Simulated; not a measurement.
Computed results, one entry a study.

```xyz
2
Lattice="4.088 0.000 0.000 0.000 4.088 0.000 0.000 0.000 4.088" Properties=species:S:1:pos:R:3 pbc="T T T" subject="BaHg (Pm-3m): from the cell to its phonons" method="DFT PBEsol, scalar-relativistic, plane waves, PAW; PAW set soft_1" program="unnamed code" settings_of_one_run="cutoff 420 eV, 12×12×12 k-mesh, 4×4×4 q-mesh, Methfessel-Paxton occupations, smearing width 0.2 eV, PAW set soft 1" cost="4 runs, 10 min in all on 4 threads of Arm Neoverse V1, shared host (the runs of this entry)" notes="With no gap, or one that is small against the smearing, the frequencies hang on the k mesh and the smearing, most of all near Kohn anomalies. Spin-orbit coupling is left out, which can matter for the heavy elements here. The PAW files were made for PBE and serve the other functionals too. These are harmonic frequencies at zero temperature: anharmonic shifts, linewidths and thermal expansion are left out." space_group_after_relaxation_within_0p01_a="Pm-3m" volume_per_atom="34.2 Å³" electronic_character="no gap on this mesh" highest_optical_mode_at_the_zone_centre_no_lo_to_term="74.0 cm⁻¹" lowest_optical_zone_centre_mode="74.0 cm⁻¹" lowest_mode_on_the_q_mesh_acoustic_modes_at_gamma_apart="24.7 cm⁻¹" highest_frequency_on_the_path_or_at_a_solved_wavevector="87.5 cm⁻¹" zero_point_energy_per_atom="10.4 meV" heat_capacity_at_300_k="24.8 J/(mol atoms K)" vibrational_entropy_at_300_k="59.6 J/(mol atoms K)" debye_temperature_second_moment="110 K" imaginary_modes_on_the_4x4x4_q_mesh="none"
Ba    0.000    0.000    0.000
Hg    2.044    2.044    2.044
```

[Logs are printed without paths, hosts, clocks, repeated set-up lines and the standing remarks that a program may print on its own settings, such as how far it seeks lower states.]

[Hosts, paths, dates, database ids (printed as entryN), source tags and the programs' standing remarks are cut or masked in the printed files.]
